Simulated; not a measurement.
# Co_Al in AlN (F-43m), charge −2

One charge state (−2) of a substitutional impurity in AlN (F-43m), run in a cell of 54 host atoms with 1 Al taken out and 1 Co put in.

Program: an electronic-structure code. Level of theory: plane-wave PAW DFT, r2SCAN; relaxation and single points of a defect supercell at fixed charge in a uniform background. Results are calculated unless marked as measured.

## Step 1: Set-up

The cell holds 54 atoms: 26 Al, 27 N and 1 Co. Cell: a = 9.269 Å, b = 9.269 Å, c = 9.269 Å, α = 60.0°, β = 60.0°, γ = 60.0°. It derives from AlN (space group F-43m). Nearest the centre at fractional (0.333, 0.667, 0.667): Co35 at 0.00 Å, N34 at 1.89 Å, N30 at 1.89 Å, N18 at 1.89 Å, N36 at 1.89 Å, Al23 at 3.09 Å, Al31 at 3.09 Å, Al5 at 3.09 Å. The cell carries charge −2.

As a file:

```xyz
54
Lattice="0.0000 6.5542 6.5542 6.5542 0.0000 6.5542 6.5542 6.5542 0.0000" Properties=species:S:1:pos:R:3 pbc="T T T"
Al    0.0000    0.0000    0.0000
N     1.0924    1.0924    1.0924
Al    2.1847    2.1847    0.0000
N     3.2771    3.2771    1.0924
Al    4.3695    4.3695    0.0000
N     5.4618    5.4618    1.0924
Al    2.1847    0.0000    2.1847
N     3.2771    1.0924    3.2771
Al    4.3695    2.1847    2.1847
N     5.4618    3.2771    3.2771
Al    6.5542    4.3695    2.1847
N     7.6466    5.4618    3.2771
Al    4.3695    0.0000    4.3695
N     5.4618    1.0924    5.4618
Al    6.5542    2.1847    4.3695
N     7.6466    3.2771    5.4618
Al    8.7389    4.3695    4.3695
N     9.8313    5.4618    5.4618
Al    0.0000    2.1847    2.1847
N     1.0924    3.2771    3.2771
Al    2.1847    4.3695    2.1847
N     3.2771    5.4618    3.2771
Al    4.3695    6.5542    2.1847
N     5.4618    7.6466    3.2771
Al    2.1847    2.1847    4.3695
N     3.2771    3.2771    5.4618
Al    4.3695    4.3695    4.3695
N     5.4618    5.4618    5.4618
Al    6.5542    6.5542    4.3695
N     7.6466    7.6466    5.4618
Al    4.3695    2.1847    6.5542
N     5.4618    3.2771    7.6466
Al    6.5542    4.3695    6.5542
N     7.6466    5.4618    7.6466
Co    8.7389    6.5542    6.5542
N     9.8313    7.6466    7.6466
Al    0.0000    4.3695    4.3695
N     1.0924    5.4618    5.4618
Al    2.1847    6.5542    4.3695
N     3.2771    7.6466    5.4618
Al    4.3695    8.7389    4.3695
N     5.4618    9.8313    5.4618
Al    2.1847    4.3695    6.5542
N     3.2771    5.4618    7.6466
Al    4.3695    6.5542    6.5542
N     5.4618    7.6466    7.6466
Al    6.5542    8.7389    6.5542
N     7.6466    9.8313    7.6466
Al    4.3695    4.3695    8.7389
N     5.4618    5.4618    9.8313
Al    6.5542    6.5542    8.7389
N     7.6466    7.6466    9.8313
Al    8.7389    8.7389    8.7389
N     9.8313    9.8313    9.8313
```

Screening for the image-charge correction: ε∞ = 4.64, ε0 = 8.51, computed on the host (DFPT, PBEsol, on the r2SCAN cell), and a cell off the functional's own equilibrium shifts the ionic part.

The cell's shortest repeat is 9.3 Å.

## Step 2: Relaxation, r2SCAN

Each atom starts 0.05 Å or so off its site in a random direction: a symmetric start keeps its symmetry, and would miss off-centre moves and Jahn–Teller distortions. Forces are taken at one point at (¼, ¼, ¼). The cell holds 2 electrons more than the neutral one, with a uniform background that keeps it neutral on the whole.

Contents of qm2.relax/input.yaml:

```yaml
crystal:
  lattice:
    - [0.0, 6.55418986, 6.55418986]
    - [6.55418986, 0.0, 6.55418986]
    - [6.55418986, 6.55418986, 0.0]
  atoms:
    - { symbol: Al, position: [0.0, 0.0, 0.0] }
    - { symbol: "N", position: [0.08333333, 0.08333333, 0.08333333] }
    - { symbol: Al, position: [0.0, 0.0, 0.33333333] }
    - { symbol: "N", position: [0.08333333, 0.08333333, 0.41666667] }
    - { symbol: Al, position: [0.0, 0.0, 0.66666667] }
    - { symbol: "N", position: [0.08333333, 0.08333333, 0.75] }
    - { symbol: Al, position: [0.0, 0.33333333, 0.0] }
    - { symbol: "N", position: [0.08333333, 0.41666667, 0.08333333] }
    - { symbol: Al, position: [0.0, 0.33333333, 0.33333333] }
    - { symbol: "N", position: [0.08333333, 0.41666667, 0.41666667] }
    - { symbol: Al, position: [0.0, 0.33333333, 0.66666667] }
    - { symbol: "N", position: [0.08333333, 0.41666667, 0.75] }
    - { symbol: Al, position: [0.0, 0.66666667, 0.0] }
    - { symbol: "N", position: [0.08333333, 0.75, 0.08333333] }
    - { symbol: Al, position: [0.0, 0.66666667, 0.33333333] }
    - { symbol: "N", position: [0.08333333, 0.75, 0.41666667] }
    - { symbol: Al, position: [0.0, 0.66666667, 0.66666667] }
    - { symbol: "N", position: [0.08333333, 0.75, 0.75] }
    - { symbol: Al, position: [0.33333333, 0.0, 0.0] }
    - { symbol: "N", position: [0.41666667, 0.08333333, 0.08333333] }
    - { symbol: Al, position: [0.33333333, 0.0, 0.33333333] }
    - { symbol: "N", position: [0.41666667, 0.08333333, 0.41666667] }
    - { symbol: Al, position: [0.33333333, 0.0, 0.66666667] }
    - { symbol: "N", position: [0.41666667, 0.08333333, 0.75] }
    - { symbol: Al, position: [0.33333333, 0.33333333, 0.0] }
    - { symbol: "N", position: [0.41666667, 0.41666667, 0.08333333] }
    - { symbol: Al, position: [0.33333333, 0.33333333, 0.33333333] }
    - { symbol: "N", position: [0.41666667, 0.41666667, 0.41666667] }
    - { symbol: Al, position: [0.33333333, 0.33333333, 0.66666667] }
    - { symbol: "N", position: [0.41666667, 0.41666667, 0.75] }
    - { symbol: Al, position: [0.33333333, 0.66666667, 0.0] }
    - { symbol: "N", position: [0.41666667, 0.75, 0.08333333] }
    - { symbol: Al, position: [0.33333333, 0.66666667, 0.33333333] }
    - { symbol: "N", position: [0.41666667, 0.75, 0.41666667] }
    - { symbol: Co, position: [0.33333333, 0.66666667, 0.66666667] }
    - { symbol: "N", position: [0.41666667, 0.75, 0.75] }
    - { symbol: Al, position: [0.66666667, 0.0, 0.0] }
    - { symbol: "N", position: [0.75, 0.08333333, 0.08333333] }
    - { symbol: Al, position: [0.66666667, 0.0, 0.33333333] }
    - { symbol: "N", position: [0.75, 0.08333333, 0.41666667] }
    - { symbol: Al, position: [0.66666667, 0.0, 0.66666667] }
    - { symbol: "N", position: [0.75, 0.08333333, 0.75] }
    - { symbol: Al, position: [0.66666667, 0.33333333, 0.0] }
    - { symbol: "N", position: [0.75, 0.41666667, 0.08333333] }
    - { symbol: Al, position: [0.66666667, 0.33333333, 0.33333333] }
    - { symbol: "N", position: [0.75, 0.41666667, 0.41666667] }
    - { symbol: Al, position: [0.66666667, 0.33333333, 0.66666667] }
    - { symbol: "N", position: [0.75, 0.41666667, 0.75] }
    - { symbol: Al, position: [0.66666667, 0.66666667, 0.0] }
    - { symbol: "N", position: [0.75, 0.75, 0.08333333] }
    - { symbol: Al, position: [0.66666667, 0.66666667, 0.33333333] }
    - { symbol: "N", position: [0.75, 0.75, 0.41666667] }
    - { symbol: Al, position: [0.66666667, 0.66666667, 0.66666667] }
    - { symbol: "N", position: [0.75, 0.75, 0.75] }
  host:
    repeats: [3, 3, 3]
    atoms:
      - { symbol: Al, position: [0.0, 0.0, 0.0] }
      - { symbol: "N", position: [0.25, 0.25, 0.25] }
total_charge: -2
basis:
  ecutwfc: 500
  xc_grid: 2
hamiltonian:
  xc: r2scan
  pseudopotentials: { kind: paw, paw: { folder: soft_1 } }
kpoints:
  mp_grid: { grid: [1, 1, 1], shift: [0.25, 0.25, 0.25] }
scf:
  occupations: { method: fixed }
  max_iter: 100
output:
  forces: true
  charged_corrections:
    epsilon: 4.64
    static_epsilon: 8.51
    defect_position: [0.333333, 0.666667, 0.666667]
relax:
  f_tol: 0.02
  max_steps: 80
  random_displacement: { amplitude: 0.05, seed: 560 }
checkpoint:
  write: "../qm2.relax.run"
  compress: false
  write_wavefunctions: true
  write_every: 100000
```

Started as:

```sh
$ dft run input.yaml --threads 4 --pin off --max-ram 7536MiB --backend cpu --events-out ev --progress --plain --runs-dir out
```

Numbers of over 12 decimals in the logs are rounded to 6 here.

Log:

```text
[... repeated set-up lines and file paths are left out, and long positions are rounded to six places ...]
Engine: dft, aarch64-unknown-linux-gnu
Pseudopotentials: kind: paw
Pseudopotential: Al, paw, valence charge 3, recommended cutoff 500 eV (meta_gga), soft_1/Al.paw
Pseudopotential: N, paw, valence charge 5, recommended cutoff 500 eV (meta_gga), soft_1/N.paw
Pseudopotential: Co, paw, valence charge 17, recommended cutoff 500 eV (meta_gga), soft_1/Co.paw
Functional definition: r2SCAN
  parameter k0 = 0.174
  parameter k1 = 0.065
  parameter a1 = 4.9479
  exchange = r2scan_x(k0 = k0, k1 = k1, a1 = a1)
  correlation = r2scan_c
Crystal: 54 atoms, lattice volume = 563.102 Å³
Basis set: ecut = 500 eV, 14331 PW (Γ), exchange–correlation on 144×144×144 points (8 copies of the dense FFT grid, shifted against one another)
Bands: 170, of which v1, the nominal top of the filled ones, is band 116 counted from 1 (115 counted from 0)
Symmetry: 1 space group operations
k-points: 1
Non-local potential: Al, projectors of the file, l = 0: 2, l = 1: 2, l = 2: 1
Non-local potential: N, projectors of the file, l = 0: 2, l = 1: 2, l = 2: 1
Non-local potential: Co, projectors of the file, l = 0: 3, l = 1: 2, l = 2: 3, l = 3: 1
PAW form: soft (Blöchl's): semilocal exchange-correlation on the pseudo side does not see the compensation charge
PAW frozen core: Al, regenerated for the run's functional (the file was generated under x = pbe(κ = 0.804, μ = 0.219515), c = pbe(β = 0.066725))
PAW frozen core: N, regenerated for the run's functional (the file was generated under x = pbe(κ = 0.804, μ = 0.219515), c = pbe(β = 0.066725))
PAW frozen core: Co, regenerated for the run's functional (the file was generated under x = pbe(κ = 0.804, μ = 0.219515), c = pbe(β = 0.066725))
PAW one-centre angular grid: Al, 302 points (default); XC on 160 Gauss nodes
PAW one-centre angular grid: N, 302 points (default); XC on 160 Gauss nodes
PAW one-centre angular grid: Co, 590 points (default); XC on 160 Gauss nodes
Initial density: superposition of atomic densities (chi_scale 0.1, normalization cell, long waves kept (reshape's long-wave potential 0.26 eV rms))
Initial wavefunctions: pseudopotential atomic-orbital guess
Functional: x = r2scan, c = r2scan; τ floored in thin density (d = 2e-4 eV/Å³)
SCF iter   1: F=—  HF=-29658.675138 eV  |F-HF|=—  |Δ(HF+E_count)|=         —  Δρ=1.61e-1  dr2=1.70e2  dr2_τ=1.33e1  ethr=3.10e-3  ⟨swp⟩=5.0  Hψ=542  notcnv=0  defer=52
preconditioner: auto → Resta (q_TF=auto, 2.353 Å⁻¹)  ε∞=3.5  [insulator: Δε(μ)=0.097 eV  Ē_g=14.901 eV  n_scr=136 (ndim 8)  ℏωp=23.4 eV  f_vac=0.000  ε∞_Penn≈3.5]
SCF iter   2: F=—  HF=-29666.172976 eV  |F-HF|=—  |Δ(HF+E_count)|=    7.50e0  Δρ=3.05e-1  dr2=5.78e2  dr2_τ=5.80e0  ethr=3.10e-3  ⟨swp⟩=5.0  Hψ=430  notcnv=0  defer=51  recentre
[...]
relax step   2: F+E_penalty+E_count = -29630.25726658 eV  Δ(F+E_penalty+E_count) = -1.616e0 eV  max|allowed force component| = 1.483e0 eV/Å  Δτ_max = 0.0551 Å  (52 SCF iters, dr2 threshold 1.00e-4 eV, accepted)
[...]
Step failed. What follows is not a result of the run: it is the report of the last solve that finished, which converged after 52 SCF iterations.
Free energy (F): -29630.257267 eV
Harris-Foulkes:  -29630.257279 eV  (|F-HF|=1.21e-5)
Internal energy: -29630.257267 eV  (E = F + TS)
E sigma→0 (E₀):  -29630.257267 eV
Fermi energy:    10.784687 eV
--- Per-component energies (eV) ---
  E_band       = -50.253424
  E_kinetic    = 4562.162484
  E_local      = -10793.749207  (includes V_loc(G=0)·N_el)
  E_nonlocal   = 1616.959455
  E_hartree    = 4471.518297
  E_xc         = -2666.298266
  E_vxc        = -3300.324829  (∫ρ·V_xc dr)
  E_paw        = -17452.751847  (= ΣΔE_a)
  E_vpaw       = -1257.139606  (= ΣTr[D̂ρ^β])
  E_aug_tail   = -0.000261  (compensation charges beyond the density's cutoff)
  E_vtau       = 178.719203  (kinetic-family band-sum trace: ∫τ·v_τ [+ j·A + Jᵃ·Aᵃ] dr)
  E_ewald      = -9365.441656
  E_core_change = -2.656266  (= ΣΔE_core)
  E_smearing   = -0.000000  (= −TS)
  E_closure    = 0.000000  (closes the sum)
  E_deformation_potential = -34.611012  (in the stress; not in F)
  Σ components = -29630.257267   (vs F -29630.257267, Δ=0.00e0)
--- Forces (eV/Å), atoms counted from 1 ---
  atom   1  Al    -0.22856647    -0.02116479    -0.32796366
  atom   2  N      0.23963655    -0.24239988     0.25232880
  [... 2 atoms left out ...]
  atom   5  Al    -0.15357595     0.79624133    -0.49885726
  [... 7 atoms left out ...]
  atom  13  Al    -0.50161430    -0.19474344     0.63365808
  [... 4 atoms left out ...]
  atom  18  N      0.66530604    -1.16275429    -0.76028210
  [... 4 atoms left out ...]
  atom  23  Al    -0.06187740     0.30776887    -0.13322164
  [... 6 atoms left out ...]
  atom  30  N     -0.41576498     0.91950103    -1.48345810
  atom  31  Al    -0.36855435    -0.28106214     0.89419418
  [... 2 atoms left out ...]
  atom  34  N     -1.11196868    -0.76618770     0.22141954
  atom  35  Co     0.15571736    -0.14270922     0.02039939
  atom  36  N      0.71955520     1.05444864     1.24284002
  [... 16 atoms left out ...]
  atom  53  Al     0.38015548    -0.63127413    -0.87231537
  [... 1 atom left out ...]
  max |Σ_I F_I| component: 8.53e-3 eV/Å
--- Charged-cell corrections in eV (Makov–Payne, q = -2.000 e, ε = 8.510) ---
  F (periodic)     = -29630.257267  (uncorrected; the corrections below are reported, never added to it)
  E_corr1          = +1.183667  (monopole, q²α_M/2εL)
  F Makov-Payne    = -29629.073600  (F + E_corr1; no measured alignment; for a localised charge, not one spread in a band: unchecked)
  no potential alignment in this run, which stands beside a crystal: run the host's input off dft write-host-input, and read the two finished runs by dft place-levels (neither reads a slab, a wire or a sheet, whose cell leaves a vacuum)
--- Band table (eV) ---
  k-point 0: bands = ["-87.2281", "-49.2899", "-49.1650", "-49.0268", [... 162 left out ...] "18.1414", "18.1716", "18.5803", "18.9384"]
End of that report.
Error: did not converge after 100 iterations: dr2 = 8.30e-4 (threshold 1.00e-4), under the density mixer `msr1`, which `scf.mixing.algorithm: auto` chose by the deck's other keys (type `scf.mixing.algorithm: msr1` to keep it); [...]
```

Elapsed: 2.7 min, on 4 threads of Arm Neoverse V1, shared host; peak memory 1.2 GiB.

The run stopped without converging, so none of its numbers is a property of the system.

The program's message: “Error: did not converge after 100 iterations: dr2 = 8.30e-4 (threshold 1.00e-4), under the density mixer `msr1`, which `scf.mixing.algorithm: auto` chose by the deck's other keys (type `scf.mixing.alg …”

[end of part 1 of 2]

[Logs are printed without paths, hosts, clocks, repeated set-up lines and the standing remarks that a program may print on its own settings, such as how far it seeks lower states.]

[Hosts, paths, dates, database ids (printed as entryN), source tags and the programs' standing remarks are cut or masked in the printed files.]

[A defect's name tells the site on which it was built; relaxed atoms can leave that site.]

[For some hosts the program warned that the k-mesh of the response run may be too coarse for force constants and the static dielectric constant; such warnings are not shown here.]
